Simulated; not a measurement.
In doubt: masses and optical values from hybrid runs of this build are listed as unsure, which bears on the screening that GW takes from such a start; one-shot GW on d or f shells is unsure, so the values of those runs are not to be relied on.

Rows from a G0W0 calculation on Cu2O (Cuprite) (G0W0 on HSE06, plane waves, PAW; 4×4×4 mesh, 175 empty bands, screening to 100 eV), in eV. Spin-orbit coupling is left out.

The database entry behind the starting cell differs from later determinations by our own check (0.1 to 0.3 % short, probably kX units), so it need not match the best structure at ambient conditions.

```
row      Σx     Σc     Vxc     Z
  A   -6.33  -3.48   -9.83  0.81
  B  -40.33   5.55  -35.42  0.72
  C  -28.13  -1.99  -31.01  0.75
```

Q: Which rows are filled states and which are empty ones, and how can one tell?

Filled: B. Empty: A and C. The sign of Σc tells: for a filled state bare exchange, which holds its interaction with itself, lies below Vxc (Σx − Vxc is -4.9 eV or lower here) and screening gives part back as a positive Σc. For an empty state Σx lies above Vxc (+2.9 eV or more) and the Coulomb hole leaves Σc negative.

The run (G0W0, HSE06, Cu2O, 6 atoms, k-mesh 4×4×4, cutoff 420 eV, 175 empty bands, screening cutoff 100 eV, contour deformation) took 37 s on 1 × NVIDIA H100 80GB HBM3 (shared by up to 6 runs) with 3 threads of AMD EPYC 7R13 (Zen 3), shared host.

[Paths, hosts, dates, memory and timing lines, banners, echoed tables and standing remarks are left out of the program output.]

[Logs are printed without paths, hosts, clocks, repeated set-up lines and the standing remarks that a program may print on its own settings, such as how far it seeks lower states.]

[Runs of the session that timed out or met a known fault of the program may be left out.]

[Cells called generated may have been cut or substituted from an entry of the Crystallography Open Database or the Materials Project.]

[Hosts, paths, dates, database ids (printed as entryN), source tags and the programs' standing remarks are cut or masked in the printed files.]
